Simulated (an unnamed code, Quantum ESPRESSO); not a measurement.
**Optical response of a layer of TeWSe (model structure)**

Aim: how much light one layer of TeWSe (model structure) absorbs, and at which energies. The structure is a model built here, which may or may not match a known phase. The cell is first relaxed with the unnamed code.

Method: DFT, PBE, plane waves with norm-conserving potentials (PseudoDojo), scalar-relativistic, independent-particle optical response without local fields and without the non-local commutator, in Quantum ESPRESSO 7.5.

### 1. The starting structure

The cell holds 3 atoms: 1 W, 1 Te and 1 Se. Cell: a = 3.429 Å, b = 3.429 Å, c = 30.708 Å, α = 90.0°, β = 90.0°, γ = 120.0°. The Te of the upper face replaced by Se in a single layer of Te2W. Vacuum lies along c. The height across the vacuum is the one that the program set for its solve, not the one typed.

### 2. Relaxation

Spectra hang on bond lengths, so the cell is first brought to its minimum.

This step: DFT, PBE, plane-wave PAW, default files, scalar-relativistic, relaxation (unnamed code).

Input file input.yaml:

```yaml
crystal:
  lattice:
    - [3.4289019093, 2.9e-09, 0.0]
    - [-1.7144509572, 2.9695161591, 0.0]
    - [0.0, 0.0, 19.58657358]
  atoms:
    - { symbol: W, position: [0.6666666667, 0.3333333333, 0.5] }
    - { symbol: Te, position: [0.0, 0.0, 0.41182941] }
    - { symbol: Se, position: [0.0, 0.0, 0.58817059] }
  periodic: [true, true, false]
kpoints:
  mp_grid: { grid: [8, 8, 1] }
scf:
  occupations: { method: fermi_dirac, width: 0.05 }
hamiltonian:
  xc: pbe
output:
  forces: true
  stress: true
relax:
  f_tol: 0.02
  max_steps: 50
  cell: {}
```

Started as:

```console
$ dft run input.yaml --threads 4 --pin off --max-ram 8192MiB --backend cpu --events-out ev --progress --plain --runs-dir out
```

Numbers of over 12 decimals in the logs are rounded to 6 here.

The program printed:

```text
Warning: crystal.periodic: the lattice vector that does not repeat stood 0.000° off the slab's normal, 19.587 Å along it as the deck builds it. The run solves the slab on a vector along the normal, 30.708 Å long, with every atom where it was (on the deck's vector they left 16.13 Å outside them, and the widest stretch free of ions among them is 1.73 Å). A fractional position that the run reports is one of the run's ce [...]
crystal.periodic: the lattice vector that does not repeat stood 0.000° off the slab's normal, 19.587 Å along it as the deck builds it. The run solves the slab on a vector along the normal, 30.708 Å long, with every atom where it was (on the deck's vector they left 16.13 Å outside them, and the widest stretch free of ions among them is 1.73 Å). A fractional position that the run reports is one of the run's cell, which [...]
Engine: dft, aarch64-unknown-linux-gnu
Pseudopotentials: kind: paw
Pseudopotential: W, paw, valence charge 14, recommended cutoff 420 eV (normal), W.paw
Pseudopotential: Te, paw, valence charge 16, recommended cutoff 420 eV (normal), Te.paw
Pseudopotential: Se, paw, valence charge 16, recommended cutoff 420 eV (normal), Se.paw
Functional definition: PBE
  parameter kappa = 0.804
  parameter beta = 0.066725
  exchange = pbe_x(kappa = kappa, mu = beta*pi^2/3)
  correlation = pbe_c(beta = beta)
Crystal: 3 atoms, lattice volume = 312.673 Å³
Basis set: ecut = 420 eV, 6091 PW (Γ), exchange–correlation on 48×48×432 points (8 copies of the dense FFT grid, shifted against one another)
Bands: 28, of which v1, the nominal top of the filled ones, is band 23 counted from 1 (22 counted from 0)
Symmetry: 6 space group operations
Space group: P3m1 (ITA 156), of the structure as read, at distance tolerance 6.8e-5 Å
k-points: 10 of 64 (time reversal used)
Non-local potential: W, projectors of the file, l = 0: 3, l = 1: 2, l = 2: 2, l = 3: 1
Non-local potential: Te, projectors of the file, l = 0: 2, l = 1: 2, l = 2: 2, l = 3: 2
Non-local potential: Se, projectors of the file, l = 0: 2, l = 1: 2, l = 2: 3, l = 3: 1
PAW form: soft (Blöchl's): semilocal exchange-correlation on the pseudo side does not see the compensation charge
PAW one-centre angular grid: W, 590 points (default); XC on 64 Gauss nodes
PAW one-centre angular grid: Te, 590 points (default); XC on 64 Gauss nodes
PAW one-centre angular grid: Se, 590 points (default); XC on 64 Gauss nodes
Initial density: superposition of atomic densities (neutral atoms: chi_scale 0, normalization atom), corrected by the library's trained network
Initial wavefunctions: pseudopotential atomic-orbital guess
Functional: x = pbe(κ = 0.804, μ = 0.219515), c = pbe(β = 0.066725)
SCF iter   1: F=—  HF=-22834.484604 eV  |F-HF|=—  |Δ(HF+E_count)|=         —  Δρ=2.23e-3  dr2=1.39e-2  ethr=1.77e-3  ⟨swp⟩=14.8  Hψ=2019  notcnv=0
preconditioner: auto → Resta (q_TF=auto, 1.982 Å⁻¹)  ε∞=2.2  [insulator: Δε(μ)=1.655 eV  Ē_g=8.136 eV  σ=0.050 eV  W_gap=1.00  n_scr=18 (ndim 8)  ℏωp=8.9 eV  f_vac=0.760  D(μ)=0.00/eV (n_scr^D=0)  ε∞_Penn≈2.2  vacuum switching on, ρ_ref=4.8e-3 e/Å³]
SCF iter   2: F=—  HF=-22834.493280 eV  |F-HF|=—  |Δ(HF+E_count)|=   8.68e-3  Δρ=1.32e-3  dr2=2.53e-2  ethr=3.01e-5  ⟨swp⟩=3.8  Hψ=785  notcnv=0  defer=1
SCF iter   3: F=—  HF=-22834.492988 eV  |F-HF|=—  |Δ(HF+E_count)|=   2.92e-4  Δρ=9.62e-4  dr2=8.60e-3  ethr=3.01e-5  ⟨swp⟩=3.0  Hψ=484  notcnv=0  defer=1
SCF iter   4: F=—  HF=-22834.493534 eV  |F-HF|=—  |Δ(HF+E_count)|=   5.46e-4  Δρ=5.15e-4  dr2=1.83e-3  ethr=1.87e-5  ⟨swp⟩=2.6  Hψ=409  notcnv=0  defer=1
SCF iter   5: F=—  HF=-22834.493589 eV  |F-HF|=—  |Δ(HF+E_count)|=   5.51e-5  Δρ=1.48e-4  dr2=1.00e-4  ethr=3.98e-6  ⟨swp⟩=3.0  Hψ=425  notcnv=0  defer=1
SCF iter   6: F=—  HF=-22834.493590 eV  |F-HF|=—  |Δ(HF+E_count)|=   1.41e-6  Δρ=4.49e-5  dr2=6.33e-6  ethr=2.17e-7  ⟨swp⟩=3.0  Hψ=488  notcnv=0  defer=1
SCF iter   7: F=—  HF=-22834.493594 eV  |F-HF|=—  |Δ(HF+E_count)|=   4.08e-6  Δρ=1.06e-5  dr2=5.16e-7  ethr=1.38e-8  ⟨swp⟩=3.3  Hψ=559  notcnv=0  defer=1
SCF iter   8: F=-22834.493595 eV  HF=-22834.493595 eV  |F-HF|=4.47e-8  |Δ(HF+E_count)|=   8.06e-7  Δρ=3.25e-6  dr2=5.31e-8  ethr=2.17e-10  ⟨swp⟩=8.1  Hψ=1363  notcnv=0
SCF 1 converged in 8 iterations: F = -22834.493595 eV  dr2 = 5.31e-8
  greatest PAW one-centre occupation: 1.000 electrons in one spin orbital (limit 2), on the Se atom at site 2 (counted from 0), in its partial waves of l = 2
relax step   1: F+E_penalty+E_count = -22834.49359508 eV  Δ(F+E_penalty+E_count) = +0.000e0 eV  max|allowed force component| = 3.302e0 eV/Å  Δτ_max = 0.0000 Å  P = +1.983 N/m  Ω = 312.673 Å³  fix = [c, alpha, beta]  reactions: c +0.000 N/m  (8 SCF iters, dr2 threshold 1.00e-7 eV, accepted)
Crystal: 3 atoms, lattice volume = 314.767 Å³
Basis set: ecut = 420 eV, 6115 PW (Γ), exchange–correlation on 48×48×432 points (8 copies of the dense FFT grid, shifted against one another)
Initial density: handed on by an earlier stage of this run
Initial wavefunctions: those handed on with the density
iter 1 solved again at ethr=5.45e-4 eV; its pass at ethr=3.10e-3 eV (dr2=2.51e-1 eV) is discarded
SCF iter   1: F=—  HF=-22834.409514 eV  |F-HF|=—  |Δ(HF+E_count)|=         —  Δρ=5.46e-3  dr2=2.47e-1  ethr=5.45e-4  ⟨swp⟩=1.7  Hψ=2073  notcnv=0
preconditioner: auto → Resta (q_TF=auto, 1.980 Å⁻¹)  ε∞=2.3  [insulator: Δε(μ)=0.989 eV  Ē_g=7.931 eV  σ=0.050 eV  W_gap=1.00  n_scr=18 (ndim 8)  ℏωp=8.9 eV  f_vac=0.754  D(μ)=0.00/eV (n_scr^D=0)  ε∞_Penn≈2.3  vacuum switching on, ρ_ref=4.6e-3 e/Å³]
SCF iter   2: F=—  HF=-22834.426496 eV  |F-HF|=—  |Δ(HF+E_count)|=   1.70e-2  Δρ=4.08e-3  dr2=5.94e-1  ethr=5.36e-4  ⟨swp⟩=4.5  Hψ=539  notcnv=0  recentre
SCF iter   3: F=—  HF=-22834.388641 eV  |F-HF|=—  |Δ(HF+E_count)|=   3.79e-2  Δρ=3.26e-3  dr2=1.00e-1  ethr=5.36e-4  ⟨swp⟩=3.9  Hψ=556  notcnv=0  defer=1
SCF iter   4: F=—  HF=-22834.380609 eV  |F-HF|=—  |Δ(HF+E_count)|=   8.03e-3  Δρ=1.49e-3  dr2=1.23e-2  ethr=2.18e-4  ⟨swp⟩=3.0  Hψ=454  notcnv=0  defer=1
SCF iter   5: F=—  HF=-22834.380055 eV  |F-HF|=—  |Δ(HF+E_count)|=   5.53e-4  Δρ=3.63e-4  dr2=3.38e-4  ethr=2.67e-5  ⟨swp⟩=2.2  Hψ=403  notcnv=0  defer=1
SCF iter   6: F=—  HF=-22834.380072 eV  |F-HF|=—  |Δ(HF+E_count)|=   1.65e-5  Δρ=9.58e-5  dr2=4.29e-5  ethr=7.35e-7  ⟨swp⟩=3.4  Hψ=548  notcnv=0  defer=1
SCF iter   7: F=—  HF=-22834.380071 eV  |F-HF|=—  |Δ(HF+E_count)|=   8.92e-7  Δρ=2.38e-5  dr2=2.20e-6  ethr=9.32e-8  ⟨swp⟩=2.4  Hψ=399  notcnv=0  defer=1
[...]
SCF iter   1: F=—  HF=-22834.699465 eV  |F-HF|=—  |Δ(HF+E_count)|=         —  Δρ=2.68e-3  dr2=5.04e-2  ethr=1.15e-4  ⟨swp⟩=2.6  Hψ=1900  notcnv=0
preconditioner: auto → Resta (q_TF=auto, 1.980 Å⁻¹)  ε∞=2.3  [insulator: Δε(μ)=1.566 eV  Ē_g=7.927 eV  σ=0.050 eV  W_gap=1.00  n_scr=18 (ndim 8)  ℏωp=8.9 eV  f_vac=0.757  D(μ)=0.00/eV (n_scr^D=0)  ε∞_Penn≈2.3  vacuum switching on, ρ_ref=4.6e-3 e/Å³]
SCF iter   2: F=—  HF=-22834.701580 eV  |F-HF|=—  |Δ(HF+E_count)|=   2.12e-3  Δρ=1.91e-3  dr2=1.00e-1  ethr=1.10e-4  ⟨swp⟩=3.9  Hψ=520  notcnv=0
SCF iter   3: F=—  HF=-22834.693732 eV  |F-HF|=—  |Δ(HF+E_count)|=   7.85e-3  Δρ=1.17e-3  dr2=1.06e-2  ethr=1.10e-4  ⟨swp⟩=3.4  Hψ=501  notcnv=0
SCF iter   4: F=—  HF=-22834.693062 eV  |F-HF|=—  |Δ(HF+E_count)|=   6.70e-4  Δρ=6.53e-4  dr2=3.86e-3  ethr=2.30e-5  ⟨swp⟩=2.9  Hψ=471  notcnv=0
SCF iter   5: F=—  HF=-22834.692665 eV  |F-HF|=—  |Δ(HF+E_count)|=   3.97e-4  Δρ=1.85e-4  dr2=8.24e-5  ethr=8.40e-6  ⟨swp⟩=2.8  Hψ=421  notcnv=0  defer=1
SCF iter   6: F=—  HF=-22834.692646 eV  |F-HF|=—  |Δ(HF+E_count)|=   1.95e-5  Δρ=6.75e-5  dr2=3.09e-5  ethr=1.79e-7  ⟨swp⟩=4.2  Hψ=582  notcnv=0  defer=1
SCF iter   7: F=—  HF=-22834.692636 eV  |F-HF|=—  |Δ(HF+E_count)|=   9.85e-6  Δρ=1.72e-5  dr2=3.21e-6  ethr=6.71e-8  ⟨swp⟩=2.6  Hψ=383  notcnv=0  defer=1
SCF iter   8: F=—  HF=-22834.692634 eV  |F-HF|=—  |Δ(HF+E_count)|=   2.22e-6  Δρ=8.82e-6  dr2=7.66e-7  ethr=6.99e-9  ⟨swp⟩=3.0  Hψ=519  notcnv=0  defer=1
SCF iter   9: F=—  HF=-22834.692634 eV  |F-HF|=—  |Δ(HF+E_count)|=   5.01e-8  Δρ=1.14e-6  dr2=8.21e-9  ethr=1.66e-9  ⟨swp⟩=2.8  Hψ=386  notcnv=0  defer=1
SCF iter  10: F=—  HF=-22834.692634 eV  |F-HF|=—  |Δ(HF+E_count)|=   2.55e-9  Δρ=3.00e-7  dr2=3.59e-10  ethr=1.79e-11  ⟨swp⟩=4.1  Hψ=618  notcnv=0  defer=1
SCF iter  11: F=-22834.692634 eV  HF=-22834.692634 eV  |F-HF|=2.18e-10  |Δ(HF+E_count)|=  9.13e-10  Δρ=6.02e-8  dr2=1.41e-11  ethr=1.00e-12  ⟨swp⟩=8.9  Hψ=2080  notcnv=0
SCF 3 converged in 11 iterations: F = -22834.692634 eV  dr2 = 1.41e-11
relax step   3: F+E_penalty+E_count = -22834.69263367 eV  Δ(F+E_penalty+E_count) = -1.990e-1 eV  max|allowed force component| = 5.620e-1 eV/Å  Δτ_max = 0.0958 Å  P = -0.961 N/m  Ω = 315.228 Å³  energy of the carried Pulay correction = -1.108e-4 eV  fix = [c, alpha, beta]  reactions: c -0.000 N/m  (11 SCF iters, accepted)
[...]
relax step   4: F+E_penalty+E_count = -22834.70492436 eV  Δ(F+E_penalty+E_count) = -1.229e-2 eV  max|allowed force component| = 1.511e-1 eV/Å  Δτ_max = 0.0321 Å  P = -0.297 N/m  Ω = 315.929 Å³  energy of the carried Pulay correction = -1.410e-4 eV  fix = [c, alpha, beta]  reactions: c -0.000 N/m  (7 SCF iters, dr2 threshold 3.00e-7 eV, accepted)
[...]
relax step   5: F+E_penalty+E_count = -22834.70598607 eV  Δ(F+E_penalty+E_count) = -1.062e-3 eV  max|allowed force component| = 5.134e-2 eV/Å  Δτ_max = 0.0087 Å  P = +0.074 N/m  Ω = 313.762 Å³  energy of the carried Pulay correction = -4.734e-5 eV  fix = [c, alpha, beta]  reactions: c +0.000 N/m  (7 SCF iters, dr2 threshold 3.00e-7 eV, accepted)
[...]
relax step   6: F+E_penalty+E_count = -22834.70606119 eV  Δ(F+E_penalty+E_count) = -7.512e-5 eV  max|allowed force component| = 3.467e-4 eV/Å  Δτ_max = 0.0020 Å  P = -0.002 N/m  Ω = 314.213 Å³  energy of the carried Pulay correction = -6.688e-5 eV  fix = [c, alpha, beta]  reactions: c -0.000 N/m  (5 SCF iters, dr2 threshold 1.65e-7 eV, accepted)
Initial wavefunctions: pseudopotential atomic-orbital guess (no wavefunctions were taken with the density)
iter 1 solved again at ethr=1.13e-7 eV; its pass at ethr=3.10e-3 eV (dr2=5.20e-5 eV) is discarded
SCF iter   1: F=—  HF=-22834.704352 eV  |F-HF|=—  |Δ(HF+E_count)|=         —  Δρ=6.62e-5  dr2=3.89e-7  ethr=1.13e-7  ⟨swp⟩=6.8  Hψ=3239  notcnv=0
preconditioner: auto → Resta (q_TF=auto, 1.981 Å⁻¹)  ε∞=2.2  [insulator: Δε(μ)=1.651 eV  Ē_g=8.033 eV  σ=0.050 eV  W_gap=1.00  n_scr=18 (ndim 8)  ℏωp=8.9 eV  f_vac=0.758  D(μ)=0.00/eV (n_scr^D=0)  ε∞_Penn≈2.2  vacuum switching on, ρ_ref=4.7e-3 e/Å³]
SCF iter   2: F=—  HF=-22834.705446 eV  |F-HF|=—  |Δ(HF+E_count)|=   1.09e-3  Δρ=3.31e-5  dr2=1.82e-7  ethr=8.46e-10  ⟨swp⟩=4.5  Hψ=738  notcnv=0
SCF iter   3: F=—  HF=-22834.705961 eV  |F-HF|=—  |Δ(HF+E_count)|=   5.15e-4  Δρ=1.26e-5  dr2=6.69e-7  ethr=3.95e-10  ⟨swp⟩=3.9  Hψ=512  notcnv=0  recentre
SCF iter   4: F=—  HF=-22834.706116 eV  |F-HF|=—  |Δ(HF+E_count)|=   1.54e-4  Δρ=1.54e-6  dr2=6.87e-9  ethr=3.95e-10  ⟨swp⟩=3.3  Hψ=418  notcnv=0
SCF iter   5: F=—  HF=-22834.706123 eV  |F-HF|=—  |Δ(HF+E_count)|=   7.82e-6  Δρ=3.38e-7  dr2=1.94e-9  ethr=1.49e-11  ⟨swp⟩=3.9  Hψ=540  notcnv=0
SCF iter   6: F=—  HF=-22834.706123 eV  |F-HF|=—  |Δ(HF+E_count)|=   5.89e-7  Δρ=2.80e-7  dr2=2.17e-10  ethr=4.21e-12  ⟨swp⟩=2.7  Hψ=367  notcnv=0
SCF iter   7: F=—  HF=-22834.706123 eV  |F-HF|=—  |Δ(HF+E_count)|=   5.17e-7  Δρ=8.95e-8  dr2=2.16e-11  ethr=1.00e-12  ⟨swp⟩=3.2  Hψ=438  notcnv=0
SCF iter   8: F=-22834.706123 eV  HF=-22834.706123 eV  |F-HF|=7.23e-9  |Δ(HF+E_count)|=   1.29e-7  Δρ=1.93e-8  dr2=1.19e-12  ethr=1.00e-12  ⟨swp⟩=10.3  Hψ=1646  notcnv=0
SCF 7 converged in 8 iterations: F = -22834.706123 eV  dr2 = 1.19e-12
relax step   7: F+E_penalty+E_count = -22834.70612348 eV  Δ(F+E_penalty+E_count) = -6.228e-5 eV  max|allowed force component| = 3.748e-4 eV/Å  Δτ_max = 0.0000 Å  P = -0.003 N/m  Ω = 314.213 Å³  fix = [c, alpha, beta]  reactions: c -0.000 N/m  stress off target by 2.63e-3 N/m on what of the cell is left free  SCF on the basis re-selected at this cell (its energy is not comparable with the rows above)  (8 SCF iters)
basis re-selected at this cell: Δ(F+E_penalty+E_count) = -6.228e-5 eV, ΔP = -0.000 N/m vs the last step (what re-selecting the basis moved, of the pressure what is left beyond the Pulay correction that the steps carried, after the strain that the cell walked since its last selection, with what the two solves' SCF thresholds leave and, on support functions, any second-order correction that the steps lacked; it is no m [...]
SCF converged after 8 iterations
Free energy (F): -22834.706123 eV
Harris-Foulkes:  -22834.706123 eV  (|F-HF|=7.23e-9)
Internal energy: -22834.706123 eV  (E = F + TS)
E sigma→0 (E₀):  -22834.706123 eV
Entropy (-TS):   -0.000000 eV (-0.000 meV/atom)
Fermi energy:    -4.243200 eV
--- Per-component energies (eV) ---
  E_band       = -1530.944890
  E_kinetic    = 749.584893
  E_local      = -114645.709331  (includes V_loc(G=0)·N_el)
  E_nonlocal   = -903.950362
  E_hartree    = 56998.927875
  E_xc         = -495.329338
  E_vxc        = -441.035270  (∫ρ·V_xc dr)
  E_paw        = -15137.142009  (= ΣΔE_a)
  E_vpaw       = -287.689901  (= ΣTr[D̂ρ^β])
  E_aug_tail   = -0.000832  (compensation charges beyond the density's cutoff)
  E_ewald      = 50598.912981
  E_smearing   = -0.000000  (= −TS)
  E_closure    = 0.000000  (closes the sum)
  Σ components = -22834.706123   (vs F -22834.706123, Δ=0.00e0)
--- Forces (eV/Å), atoms counted from 1 ---
  atom   1  W      0.00000000     0.00000000     0.00006409
  atom   2  Te    -0.00000000    -0.00000000     0.00031039
  atom   3  Se     0.00000000    -0.00000000    -0.00037490
  max |Σ_I F_I| component: 4.11e-7 eV/Å
--- 2D stress c σ (N/m, compression-positive) ---
       -0.002635      -0.000000      -0.000000
       -0.000000      -0.002635      -0.000000
       -0.000000      -0.000000      -0.000000
  P = ½ c Tr σ = -0.0026 N/m
--- Relaxed structure (6 steps of the walk, 5 accepted, 1 SCFs on fresh bases) ---
  F+E_penalty+E_count = -22834.70612348 eV   max|allowed force component| = 3.748e-4 eV/Å   (the final SCF, on the basis selected at the relaxed cell)
  cell:  # Å, volume = 314.2128 Å³
    - [3.437336, 2.929431228541292e-9, 0]
    - [-1.718668, 2.976820, 0]
    - [0, 0, 30.707839]
  atoms:
    - { symbol: W, position: [0.666667, 0.333333, 0.321620] }
    - { symbol: Te, position: [1.2335811382928865e-17, 2.055968564898535e-18, 0.260640] }
    - { symbol: Se, position: [1.2335811382928865e-17, 2.0559685648985344e-18, 0.374495] }
```

Elapsed: 12 s, on 4 threads of Arm Neoverse V2, shared host; peak memory 0.62 GiB.

With the open boundary the program solves in a cell lengthened to 30.7 Å along the normal; volumes below are of that cell.

The steps of the relaxation:

```
step  energy less that of the first step (eV)  largest force component (eV/Å)  volume (Å³)
   1                                   0.0000                          3.3019       312.67
   2                                   0.1135                          3.4396       314.77
   3                                  -0.1990                          0.5620       315.23
   4                                  -0.2113                          0.1511       315.93
   5                                  -0.2124                          0.0513       313.76
   6                                  -0.2125                          0.0003       314.21
  7*                                  -0.2125                          0.0004       314.21
```

Relaxation steps marked * repeat the geometry before them on a plane-wave basis chosen anew for their cell, so energy and pressure can jump there. Relaxation step 2 was tried and not accepted.

Forces are held to the 6 operations that the run works with; a distortion that breaks them can't arise in this run.

```
cell as run  before  after  change
      a (Å)   3.429  3.437  +0.2 %
      b (Å)   3.429  3.437  +0.2 %
```

The atoms that moved most (Å, along periodic axes as changes of fractional coordinates times the final cell, across vacuum about the mean position):

```
atom     dx     dy      dz  length
  W1  0.000  0.000   0.083   0.083
 Te2  0.000  0.000  -0.063   0.063
 Se3  0.000  0.000  -0.020   0.020
```

The relaxed structure:

```cif
data_structure
_symmetry_space_group_name_H-M 'P 1'
_symmetry_Int_Tables_number 1
_cell_length_a 3.4373
_cell_length_b 3.4373
_cell_length_c 30.7078
_cell_angle_alpha 90.000
_cell_angle_beta 90.000
_cell_angle_gamma 120.000
_cell_volume 314.21
loop_
_atom_site_label
_atom_site_type_symbol
_atom_site_fract_x
_atom_site_fract_y
_atom_site_fract_z
_atom_site_occupancy
W1 W 0.66667 0.33333 0.32162 1
Te2 Te 0.00000 0.00000 0.26064 1
Se3 Se 0.00000 0.00000 0.37449 1
```

The relaxation ends with a largest force component of 3.8e-4 eV/Å.

(Continued in part 2 of 4.)

[Machine, clock, banner and «Message from routine» lines are left out of the logs.]

[Logs are printed without paths, hosts, clocks, repeated set-up lines and the standing remarks that a program may print on its own settings, such as how far it seeks lower states.]

[Hosts, paths, dates, database ids (printed as entryN), source tags and the programs' standing remarks are cut or masked in the printed files.]
